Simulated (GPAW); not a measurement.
# Bands by layer and vacuum level of the (001) face of hcp Mg (6-atom slab), part 3 of 3

How far below the vacuum do the levels of the (001) face of hcp Mg (6-atom slab) lie, and where along the normal do they sit?

From the literature, measured:
- Work function, clean Mg(0001) work function: 3.84 eV (clean Mg surface, quoted literature value; literature value quoted for comparison; surface orientation of the measured sample not stated explicitly). Quoted in “O adsorption and incipient oxidation of the Mg(0001) surface”, 2003, arxiv:cond-mat/0307038.
- Relaxation, expansion of first interlayer distance relative to bulk spacing: 1.7 % (clean Mg(0001), quoted literature value; literature value quoted for comparison; temperature not stated). Quoted in “O adsorption and incipient oxidation of the Mg(0001) surface”, 2003, arxiv:cond-mat/0307038.

GPAW 26.7.0; DFT, PBEsol, PAW datasets of GPAW, plane waves, scalar-relativistic.

So far, work function, upper face (eV): step 3 (relaxation) 3.77.

## Step 4: Bands by layer

The main run: bands along the zone's path, each state's share in the top and middle regions, the DOS and the planar potential.

run.py

```python
import json
import numpy as np
from ase import Atoms
from ase.parallel import paropen
from gpaw import GPAW, PW, FermiDirac, Mixer, MixerDif, setup_paths

setup_paths.insert(0, '.')
atoms = Atoms(['Mg', 'Mg', 'Mg', 'Mg', 'Mg', 'Mg'],
              cell=[[3.2093, 0.0, 0.0], [-1.60465, 2.779335, 0.0], [0.0, 0.0, 29.02575]],
              scaled_positions=[[0.333335, 0.666665, 0.722397], [0.666665, 0.333335, 0.632874], [0.333333, 0.666667, 0.544877], [0.666667, 0.333333, 0.455123], [0.333335, 0.666665, 0.367126], [0.666665, 0.333335, 0.277603]],
              pbc=(True, True, True))
params = dict(mode=PW(420),
              xc='PBEsol',
              kpts={'size': (12, 12, 1), 'gamma': True},
              occupations=FermiDirac(0.05),
              nbands=-9,
              maxiter=200,
              txt='gs.txt',
              mixer=Mixer(0.05, 8, 80))
atoms.calc = calc = GPAW(**params)
atoms.get_potential_energy()
ef = calc.get_fermi_level()
nk, ns = len(calc.get_ibz_k_points()), calc.get_number_of_spins()
out = dict(free=atoms.get_potential_energy(force_consistent=True), ef=ef, nel=calc.get_number_of_electrons(), cell=atoms.cell[:], frac=atoms.get_scaled_positions(wrap=False),
           eig=[[calc.get_eigenvalues(k, s) for k in range(nk)] for s in range(ns)], forces=atoms.get_forces(apply_constraint=False))
out['v'] = calc.get_electrostatic_potential().mean(axis=(0, 1))
out['site_potential'] = calc.get_atomic_electrostatic_potentials()
dos = calc.dos(shift_fermi_level=False)
e = ef + np.arange(-30, 12, 0.05)
out['e'], out['dos'] = e - ef, dos.raw_dos(e, width=0.15)
kpts = [[0.333333, 0.333333, 0.0], [0.316667, 0.316667, 0.0], [0.3, 0.3, 0.0], [0.283333, 0.283333, 0.0], ..., [0.35, 0.3, 0.0]]  # list cut here
bands = calc.fixed_density(kpts=kpts, symmetry='off', txt='bands.txt', convergence={'bands': -2})
out['band_e'] = [[bands.get_eigenvalues(k, s) for k in range(len(kpts))] for s in range(ns)]
bands.write('bands.gpw', mode='all')
with paropen('out.json', 'w') as f:
    json.dump(out, f, default=lambda a: a.tolist())
```

The run is started by

```console
$ gpaw-setup -f PBEsol Mg > setup.log
$ OMP_NUM_THREADS=1 mpirun -n 8 gpaw python run.py > run.log
```

Numbers of over 12 decimals in the logs are rounded to 6 here.

What it wrote:

```text
__  _  _
 | _ |_)|_||  |
 |__||  | ||/\| - 26.7.0

units:  Angstrom and eV
cores:  8
OpenMP: True

Versions:

Paths:

Git-hashes:

OMP_NUM_THREADS: 1

Environment variables:
  GPAW_CPUPY:          False
  GPAW_DEBUG:          False
  GPAW_MPI_BACKEND:    cgpaw
  GPAW_MPI_OPTIONS:    None
  GPAW_NO_C_EXTENSION: False
  GPAW_NO_GPU_MPI:     False
  GPAW_TRACE:          False
  GPAW_USE_GPUS:       False

Input parameters:
  mode=PW(ecut=420.0),
  kpts=MonkhorstPack(size=(12, 12, 1), gamma=True),
  maxiter=200,
  mixer=Pulay(name='pulay', nmaxold=8, beta=0.05, weight=80, sigma=0.015, g_ss=None),
  nbands=-9,
  occupations=Occupations(name='fermi-dirac', width=0.05, fixmagmom=False),
  xc=XC(name='PBEsol')

Diagonalizing LCAO Hamiltonian
Converting LCAO to pw mode

        Mg

           Mg

        Mg

           Mg

        Mg

           Mg

Atoms  # Å, Bohr magnetons
|   | symbol |         x |        y |         z |    initial magnetic moments |
|---|--------|-----------|----------|-----------|-----------------------------|
| 0 |     Mg |  0.000008 | 1.852885 | 20.968115 | ( 0.0000,  0.0000,  0.0000) |
| 1 |     Mg |  1.604642 | 0.926450 | 18.369643 | ( 0.0000,  0.0000,  0.0000) |
| 2 |     Mg | -0.000002 | 1.852891 | 15.815464 | ( 0.0000,  0.0000,  0.0000) |
| 3 |     Mg |  1.604652 | 0.926444 | 13.210286 | ( 0.0000,  0.0000,  0.0000) |
| 4 |     Mg |  0.000008 | 1.852885 | 10.656107 | ( 0.0000,  0.0000,  0.0000) |
| 5 |     Mg |  1.604642 | 0.926450 |  8.057635 | ( 0.0000,  0.0000,  0.0000) |

Unit cell  # Å
| periodic |         x |        y |         z |   lengths |     angles |
|----------|-----------|----------|-----------|-----------|------------|
|      yes |  3.209300 | 0.000000 |  0.000000 |  3.209300 |  90.000000 |
|      yes | -1.604650 | 2.779335 |  0.000000 |  3.209300 |  90.000000 |
|      yes |  0.000000 | 0.000000 | 29.025750 | 29.025750 | 120.000003 |

Number of symmetries: 2
Symmetry operations  # r_c * U_cc + t_c -> r_c
|   | kind |            matrix            |
|---|------|------------------------------|
| 0 |  E   |  1, 0, 0,  0, 1, 0,  0, 0, 1 |
| 1 |  i   | -1, 0, 0,  0,-1, 0,  0, 0,-1 |

BZ-sampling:
  Number of BZ points: 144
  Number of IBZ points: 74

  Monkhorst-Pack size: [12, 12, 1]
  Monkhorst-Pack shift: [0.041667, 0.041667, 0.0]

K-points  # in reciprocal-cell coordinates
|     |                                coordinates |     weight |
|-----|--------------------------------------------|------------|
|   0 | ( -0.00000000,  -0.00000000,   0.00000000) | 0.00694444 |
|   1 | ( -0.00000000,   0.08333333,   0.00000000) | 0.01388889 |
|   2 | ( -0.00000000,   0.16666667,   0.00000000) | 0.01388889 |
|   3 | ( -0.00000000,   0.25000000,   0.00000000) | 0.01388889 |
|   4 | ( -0.00000000,   0.33333333,   0.00000000) | 0.01388889 |
|   5 | ( -0.00000000,   0.41666667,   0.00000000) | 0.01388889 |
|   6 | ( -0.00000000,   0.50000000,   0.00000000) | 0.00694444 |
|   7 | (  0.08333333,  -0.41666667,   0.00000000) | 0.01388889 |
|   8 | (  0.08333333,  -0.33333333,   0.00000000) | 0.01388889 |
|   9 | (  0.08333333,  -0.25000000,   0.00000000) | 0.01388889 |
| ... |                                            |            |
|  73 | (  0.50000000,   0.50000000,   0.00000000) | 0.00694444 |

Plane wave coefficients: 5125
Cutoff: 420.0 eV

Spin-components: 1 (collinear spins)
Bands:           39
Projectors:      30
Spin-degeneracy: 2
Datatype:        complex128

  Storage: CPU
  Wave functions: 236_652_000 bytes (29_581_500 per core)
  Projectors: 121_360_000 bytes (15_170_000 per core)

Parallelization:
  kpt:    8
  domain: 1
  band:   1

Density:
  Valence electrons: 60.0
  Components: 1
  Grid points: [ 16  16 140]
  Charge: 0.0  # |e|

Potential:
  Grid points: [ 16  16 140]

species:
  Mg:
    name:    Magnesium
    Z:       12.0
    valence: 10
    core:    2
    charge:  0.0  # [|e|]
    compensation charges:
      type: gauss
      rc: 0.33  # [Å]
      lmax: 2
    cutoffs:
      filter: 1.86  # [Å]
      core: 0.54  # [Å]
    projectors
    | kind |    occ | energy [eV] | rcut [Å] |
    |------|--------|-------------|----------|
    |   2s |  2.000 |     -79.588 |    1.090 |
    |   3s |  2.000 |      -4.679 |    1.090 |
    |   2p |  6.000 |     -46.550 |    1.085 |
    |   3p |  0.000 |      -1.306 |    1.085 |
    |    d |        |       0.000 |    1.037 |

    Using partial waves for Mg as LCAO basis

Reference energy: -32626.111989  # eV

eigensolver:
  PPCG
  Converge bands: occupied
  niter=2

density mixing:
  Pulay-Mixer
  Linear mixing parameters: 0.05
  Old densities: 8
  Fourier metric: weight=80, sigma=0.015

occupation numbers:
  Fermi-Dirac:
    width: 0.0500  # eV

poisson solver:
  ecut: 3360.0  # eV

xc functional:
  name: PBEsol with 2 nearest neighbor stencil

Initialization done in: 3.151 s

convergence criteria:
- Maximum [total energy] change in last 3 cyles: 0.0005 eV / valence electron
- Maximum integral of absolute [dens]ity change: 0.0001 electrons / valence electron
- Maximum integral of absolute [eigenst]ate change: 4e-08 eV^2 / valence electron
maximum number of iterations: 200

SCF iterations
|iter     |     time |      energy | eigst |  dens |
|---------|----------|-------------|-------|-------|
|iter:   1|       0s |  -10.193454 | -0.06 |       |
|iter:   2|       2s |  -10.158118 | -1.78 | -1.52 |
|iter:   3|       4s |  -10.140056 | -2.64 | -1.56 |
|iter:   4|       6s |  -10.102156 | -2.79 | -1.58 |
|iter:   5|       8s |  -10.106714 | -2.73 | -1.71 |
|iter:   6|      10s |  -10.102272c| -2.54 | -1.92 |
|iter:   7|      12s |  -10.084459c| -3.35 | -2.24 |
|iter:   8|      14s |  -10.083900c| -4.32 | -2.83 |
|iter:   9|      16s |  -10.083578c| -4.32 | -2.88 |
|iter:  10|      18s |  -10.083071c| -4.82 | -3.19 |
|iter:  11|      20s |  -10.083055c| -5.85 | -3.78 |
|iter:  12|      22s |  -10.083060c| -6.21 | -4.02c|
|iter:  13|      24s |  -10.083063c| -6.91 | -4.38c|
|iter:  14|      26s |  -10.083063c| -7.21 | -4.53c|
|iter:  15|      28s |  -10.083063c| -7.67c| -5.37c|

Converged in 15 steps
SCF loop duration: 29.406 s (1.960 s/step)
Energy contributions relative to reference atoms: (reference = -32626.111989)

Energy contributions:
  Kinetic:         -10.576195
  Coulomb:          17.126525
  Zero:             -0.237526
  External:          0.000000
  Xc:              -16.380648
  Entropy:          -0.030436
  Spinorbit:         0.000000
  ----------------------------
  Free energy:     -10.098281
  Extrapolated:    -10.083063

dipole moment: (0.000000, 0.000000, 0.000000)  # |e|*Ang

Fermi level: 0.148
Eigenvalues  # (at kpt = [-0.000, -0.000, 0.000])
| band index |      eig [eV] | occ [0-2] |
|------------|---------------|-----------|
|          0 |       -75.854 |     2.000 |
|        ... |               |           |
|         23 |       -42.542 |     2.000 |
|         24 |        -6.590 |     2.000 |
|         25 |        -6.194 |     2.000 |
|         26 |        -5.528 |     2.000 |
|         27 |        -4.666 |     2.000 |
|         28 |        -3.523 |     2.000 |
|         29 |        -2.168 |     2.000 |
|         30 |        -0.980 |     2.000 |
|         31 |         0.736 |     0.000 |
|         32 |         2.202 |     0.000 |
|         33 |         3.333 |     0.000 |
|         34 |         3.755 |     0.000 |
|         35 |         4.820 |     0.000 |
|         36 |         4.869 |     0.000 |
|         37 |         6.718 |     0.000 |
|         38 |         6.742 |     0.000 |

No gap
No difference between direct/indirect transitions

Forces  # eV/Ang
|        x |        y |        z |
|----------|----------|----------|
|  0.00000 | -0.00000 | -0.01402 |  # Mg   0
|  0.00000 | -0.00000 | -0.00704 |  # Mg   1
|  0.00000 | -0.00000 | -0.06484 |  # Mg   2
| -0.00000 |  0.00000 |  0.06484 |  # Mg   3
| -0.00000 |  0.00000 |  0.00704 |  # Mg   4
| -0.00000 |  0.00000 |  0.01402 |  # Mg   5

Force computation time: 0.247  # s
```

It took 63 s on 8 MPI ranks of Intel Xeon at 2.60GHz (Ice Lake), shared host; 8.3 min of CPU time.

Numbers from this step:

```
Fermi energy              : 0.1476 eV
work function, upper face : 3.768 eV
work function, lower face : 3.768 eV
DOS at the Fermi level    : 3.633 states/eV/cell
```

A(k,E), total over k along the path and E. Zero: Fermi level.

Ten even steps from '0' (0.01 eV⁻¹) to '9' (6.08 eV⁻¹), each cell a mean:
```
535831100012222100122322111245
346520020000000001113331113523
344211002100000120014323443243
455211100122222100022422112464
783110110000000000201243344247
941101011000000012011223321459
531111101210001210110232235566
132110110012221101101145545641
022111012100000021011125676300
012211100221112210111125531000
002211120001110001111231000000
000221112100000021021220000000
000222110121112210212300000000
000022121001110012122100000000
000013211210001221222000000000
000001221122222112220000000000
000000232211111222300000000000
000000023222222232100000000000
000000002332222320000000000000
000000000123332100000000000000
000000000000100000000000000000
000000000000000000000000000000
```
Columns: k along the path (Å⁻¹) from 0 to 3.09; rows upwards: E (eV) from -7.7 to 2.24.

A(k,E), top over k along the path and E. Zero: Fermi level.

Ten even steps from '0' (0.00 eV⁻¹) to '9' (0.99 eV⁻¹), each cell a mean:
```
647831210134443100223433211255
357420131000000012213542113533
463112003210001231014434554364
753212100133333200022433212567
973121210001110001211244465249
632212122000000012112124422566
232111202310001221121243357542
022221120123332102202146654420
012212012100000122011224443100
002221201222122210111232210000
001222120012221002212220000000
000222112100000121122210000000
000122211222122211322100000000
000012222011211013222000000000
000002222311011232321000000000
000000222133333223210000000000
000000122321112322100000000000
000000012223332221000000000000
000000000122222210000000000000
000000000011111000000000000000
000000000000000000000000000000
000000000000000000000000000000
```
Columns: k along the path (Å⁻¹) from 0 to 3.09; rows upwards: E (eV) from -7.7 to 2.24.

A(k,E), middle over k along the path and E. Zero: Fermi level.

Ten even steps from '0' (0.00 eV⁻¹) to '9' (1.15 eV⁻¹), each cell a mean:
```
434641100000000000122121111254
245420010000000001122221113522
244210001100000120004214553222
436201000122222100011322111354
573110100000000000101242222147
951101010000000001011322211457
631110101100000110010322245458
222010010011111001101134533661
022102001000000011011134357410
012210200111011100110126752000
002210120001110001101222100000
001221012100000021012220000000
000222100221112210112200000000
000022210001110001122200000000
000012221100000111212000000000
000002122111111012130000000000
000000322321011321310000000000
000000032123332113100000000000
000000003311111231000000000000
000000000233333200000000000000
000000000001110000000000000000
000000000000000000000000000000
```
Columns: k along the path (Å⁻¹) from 0 to 3.09; rows upwards: E (eV) from -7.7 to 2.24.

Peaks of A(k,E) at the labelled points: for each region the eleven nearest the zero at most, each over 6 % of that point's highest, and the highest may be left out; weight and spread sum the levels within three half widths or 0.3 eV, so near peaks share levels. Peaks of the spectral function, the first 40 of 53 rows:

| point | weight on | E (eV) | A (1/eV) | weight near the peak | rms spread of levels (eV) |
| --- | --- | --- | --- | --- | --- |
| K | total | -0.46 | 7.633 | 6 | 0.17 |
| K | total | -0.14 | 7.888 | 6 | 0.17 |
| K | total | 0.42 | 6.723 | 3 | 0.038 |
| K | total | 1.26 | 2.707 | 1 | 0 |
| K | total | 1.9 | 4.699 | 3 | 0.207 |
| K | top | -0.14 | 0.935 | 0.485 | 0.15 |
| K | top | 0.42 | 1.793 | 0.848 | 0.036 |
| K | top | 1.26 | 0.644 | 0.249 | 0 |
| K | top | 1.9 | 0.852 | 0.56 | 0.211 |
| K | middle | -0.48 | 2.089 | 1.133 | 0.127 |
| K | middle | 0.44 | 1.231 | 0.574 | 0.04 |
| K | middle | 1.26 | 0.297 | 0.093 | 0 |
| K | middle | 1.9 | 0.696 | 0.482 | 0.214 |
| Γ | total | -6.72 | 2.451 | 2 | 0.198 |
| Γ | total | -6.34 | 2.524 | 2 | 0.198 |
| Γ | total | -5.68 | 2.349 | 1 | 0 |
| Γ | total | -4.82 | 2.266 | 1 | 0 |
| Γ | total | -3.68 | 2.213 | 1 | 0 |
| Γ | total | -2.32 | 2.207 | 1 | 0 |
| Γ | total | -1.12 | 2.192 | 1 | 0 |
| Γ | total | 0.58 | 2.179 | 1 | 0 |
| Γ | total | 2.06 | 2.209 | 1 | 0 |
| Γ | top | -6.7 | 0.154 | 0.191 | 0.169 |
| Γ | top | -6.34 | 0.352 | 0.191 | 0.169 |
| Γ | top | -5.68 | 0.524 | 0.23 | 0 |
| Γ | top | -4.82 | 0.538 | 0.24 | 0 |
| Γ | top | -3.68 | 0.449 | 0.202 | 0 |
| Γ | top | -2.32 | 0.478 | 0.217 | 0 |
| Γ | top | -1.12 | 0.511 | 0.234 | 0 |
| Γ | top | 0.58 | 0.532 | 0.245 | 0 |
| Γ | top | 2.06 | 0.616 | 0.282 | 0 |
| Γ | middle | -6.74 | 0.688 | 0.341 | 0.106 |
| Γ | middle | -5.68 | 0.587 | 0.265 | 0 |
| Γ | middle | -4.82 | 0.206 | 0.083 | 0 |
| Γ | middle | -3.68 | 0.46 | 0.212 | 0 |
| Γ | middle | -2.32 | 0.276 | 0.124 | 0 |
| Γ | middle | -1.12 | 0.27 | 0.122 | 0 |
| Γ | middle | 0.58 | 0.388 | 0.18 | 0 |
| Γ | middle | 2.06 | 0.172 | 0.077 | 0 |
| M | total | -1.98 | 5.008 | 4 | 0.183 |

The planar mean, electrostatic potential oscillates, so the rows of the table below give means over windows of 2.59 Å about each position, cut where the curve ends. Its maxima inside the range that stand out by 2 % of the span (Å: eV): 9.3: 1.01, 11.9: 0.923, 14.5: 1.07, 17.1: 0.923, 19.7: 1.01. Its minima: 8.1: -9.89, 10.7: -9.85, 13.2: -9.84, 15.9: -9.84, 18.3: -9.85, 20.9: -9.89.

From the Fermi level. Planar mean, electrostatic potential against z; means over each step:

```
z (Å)  planar mean, electrostatic potential (eV)
 1.29                                       3.77
 3.88                                       3.76
 6.47                                       1.24
 9.06                                      -3.41
11.65                                      -3.55
14.24                                      -3.38
16.84                                      -3.57
19.42                                      -3.40
22.02                                      -1.39
24.60                                       3.73
27.20                                       3.77
```

The DOS by E, zero at the Fermi level; read off at these points:

```csv
E (eV),DOS (states/eV/cell)
-8.00,0
-7.70,0
-7.40,0
-7.10,0
-6.90,0.022
-6.60,0.352
-6.30,0.762
-6.00,0.519
-5.70,0.894
-5.40,1.11
-5.20,1.21
-4.90,0.905
-4.60,1.81
-4.30,1.22
-4.00,1.95
-3.70,1.34
-3.50,1.59
-3.20,2.36
-2.90,1.79
-2.60,1.95
-2.30,1.92
-2.00,3.08
-1.80,1.83
-1.50,2.49
-1.20,3.11
-0.90,2.79
-0.60,2.46
-0.30,2.63
-0.10,3.50
0.00,3.63
0.20,2.16
0.50,2.38
0.80,2.90
1.10,3.99
1.40,3.46
1.50,3.48
1.60,2.94
1.90,4.28
2.20,1.89
2.50,3.65
```

Electrostatic potential energy averaged over the atom's compensation charge by atom:

```
atom  electrostatic potential energy averaged over the atom's compensation charge (eV)
 Mg1                                                                             -56.3
 Mg2                                                                             -56.0
 Mg3                                                                             -56.0
 Mg4                                                                             -56.0
 Mg5                                                                             -56.0
 Mg6                                                                             -56.3
```

States with weight above 0.08 nearest the zero at K of the zone, within the window kept, -6.7 to 2.3 eV (levels that the program groups as degenerate share a row):

```
E (eV)  weight, total  weight, top  weight, middle
 -0.48           1.00         0.05            0.31
 -0.47           2.00         0.08            0.63
 -0.14           2.00         0.21            0.16
 -0.12           1.00         0.15            0.03
  0.40           2.00         0.61            0.32
  0.48           1.00         0.24            0.26
  1.27           1.00         0.25            0.09
  1.89           2.00         0.36            0.29
```

States with weight above 0.08 nearest the zero at Γ of the zone, within the window kept, -6.7 to 2.3 eV (levels that the program groups as degenerate share a row):

```
E (eV)  weight, total  weight, top  weight, middle
 -6.74           1.00         0.05            0.32
 -6.34           1.00         0.14            0.03
 -5.67           1.00         0.23            0.27
 -4.81           1.00         0.24            0.08
 -3.67           1.00         0.20            0.21
 -2.32           1.00         0.22            0.12
 -1.13           1.00         0.23            0.12
  0.59           1.00         0.24            0.18
  2.05           1.00         0.28            0.08
```

States with weight above 0.08 nearest the zero at M of the zone, within the window kept, -6.7 to 2.3 eV (levels that the program groups as degenerate share a row):

```
E (eV)  weight, total  weight, top  weight, middle
 -1.99           1.00         0.04            0.31
 -1.99           1.00         0.04            0.32
 -1.64           1.00         0.14            0.04
 -1.61           1.00         0.13            0.04
 -1.05           1.00         0.26            0.23
 -1.00           1.00         0.25            0.23
 -0.04           1.00         0.22            0.12
  0.04           1.00         0.21            0.10
  0.99           1.00         0.20            0.21
  1.11           1.00         0.19            0.23
```

The largest force component on a free atom is 0.014 eV/Å, so the atoms are at rest for these settings too.

## Step 5: Results

```
work function : 3.77 eV
```

**Reading.** The Fermi level of the (001) face of hcp Mg (6-atom slab) lies 3.77 eV below the vacuum. No level with weight over 0.3 between −3.0 and 2.3 eV at the labelled points has over 36 % of its weight in the top region and under 6 % in the middle, the test used here for a surface state; levels near these limits can still be surface states of a thicker slab. Against experiment, the work function is 3.77 eV here and 3.84 eV measured (quoted in “O adsorption and incipient oxidation of the Mg(0001) surface”, 2003, arxiv:cond-mat/0307038), 0.07 eV lower in the calculation. Small or evenly spaced maxima in the DOS and spectra can be ripples of the k-mesh or the slab's few quantum-well levels. The slab's own atoms span 12.9 Å, so bulk bands appear as a few quantum-well levels, and states of the two faces can mix.

[Logs are printed without paths, hosts, clocks, repeated set-up lines and the standing remarks that a program may print on its own settings, such as how far it seeks lower states.]

[Hosts, paths, dates, database ids (printed as entryN), source tags and the programs' standing remarks are cut or masked in the printed files.]

[Maps of the electrostatic potential energy from the unnamed code leave out the sawtooth potential of an applied field or a dipole correction, so their vacuum need not be flat; work functions include it.]
